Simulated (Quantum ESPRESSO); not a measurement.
Computed results, one entry a study.

```
! title: AlN (F-43m): phonons by linear response
! method: DFT LDA, scalar-relativistic, plane waves, PseudoDojo norm-conserving pseudopotentials
! program: Quantum ESPRESSO 7.5
! settings of one run: cutoff 92 Ry, 12×12×12 k-mesh, fixed occupations, response threshold 1.00e-18, field response on, 4×4×4 q-mesh
! notes: These are harmonic frequencies at zero temperature: anharmonic shifts and linewidths and thermal expansion are left out. The structure comes from a database and need not be the phase that is stable at ambient conditions.
! space group after relaxation: F-43m
! volume per atom: 10.2 Å³
! gap on the k-mesh: 3.27 eV
! highest optical zone-centre mode (no LO-TO term): 669.5 cm⁻¹
! highest mode moved by the LO-TO term: 906.8 cm⁻¹
! mean high-frequency dielectric constant: 4.49
! largest Born charge in size (third of the trace): 2.53 e
! mean static dielectric constant: 8.23
! q mesh: 4×4×4
! lowest mode on the q mesh (acoustic ones at the zone centre apart): 165.4 cm⁻¹
! zero-point energy per atom: 98.7 meV
! heat capacity at 300 K: 15.0 J/(mol atoms K)
! vibrational entropy at 300 K: 10.0 J/(mol atoms K)
! imaginary modes on the q mesh: none
CELL_PARAMETERS angstrom
-2.16650 0.00000 2.16650
0.00000 2.16650 2.16650
-2.16650 2.16650 0.00000
ATOMIC_POSITIONS crystal
Al 0.00000 0.00000 0.00000
N 0.75000 0.75000 0.75000
```

Measured cost of this study's runs, whether or not they are used above (LDA, AlN, 2 atoms), on shared hosts:

| program | run | k-mesh | cutoff | q-mesh | hardware | runs | wall time |
| --- | --- | --- | --- | --- | --- | --- | --- |
| Quantum ESPRESSO's pw.x | SCF | 8×8×8 | 92 Ry | – | 4 MPI ranks of Arm Neoverse V1 | 1 | 3 s |
| Quantum ESPRESSO's pw.x | cell relaxation | 10×10×10 | 110 Ry | – | 4 MPI ranks of Arm Neoverse V1 | 1 | 23 s |
| Quantum ESPRESSO's pw.x | SCF | 12×12×12 | 92 Ry | – | 4 MPI ranks of Arm Neoverse V1 | 3 | 7.8 to 9.9 s each |
| Quantum ESPRESSO's ph.x | phonons by linear response | 12×12×12 | 92 Ry | 4×4×4 | 4 MPI ranks of Arm Neoverse V1 | 1 | 47 min |
| Quantum ESPRESSO's q2r.x | real-space force constants | 12×12×12 | 92 Ry | 4×4×4 | 1 thread of Arm Neoverse V1 | 1 | 0.48 s |
| Quantum ESPRESSO's matdyn.x | phonon dispersion | 12×12×12 | 92 Ry | 4×4×4 | 1 thread of Arm Neoverse V1 | 2 | 0.48 to 0.49 s each |
| Quantum ESPRESSO's matdyn.x | phonon density of states | 12×12×12 | 92 Ry | 4×4×4 | 1 thread of Arm Neoverse V1 | 1 | 12 s |
| Quantum ESPRESSO's dynmat.x | zone-centre modes, IR and Raman | 12×12×12 | 92 Ry | – | 1 thread of Arm Neoverse V1 | 3 | 0.46 s each |
| Quantum ESPRESSO's dynmat.x | zone-centre modes, IR and Raman (altered settings) | 12×12×12 | 92 Ry | – | 1 thread of Arm Neoverse V1 | 1 | 0.46 s |
| Quantum ESPRESSO's ph.x | phonons by linear response | 12×12×12 | 92 Ry | – | 4 MPI ranks of Arm Neoverse V1 | 2 | 66 to 68 s each |

Each time is that of one step. Some steps read the files of earlier runs, which need not all be listed here.

[Host names and launcher messages were left out of these logs when they were recorded.]

[Logs are printed without paths, hosts, clocks, repeated set-up lines and the standing remarks that a program may print on its own settings, such as how far it seeks lower states.]

[Hosts, paths, dates, database ids (printed as entryN), source tags and the programs' standing remarks are cut or masked in the printed files.]
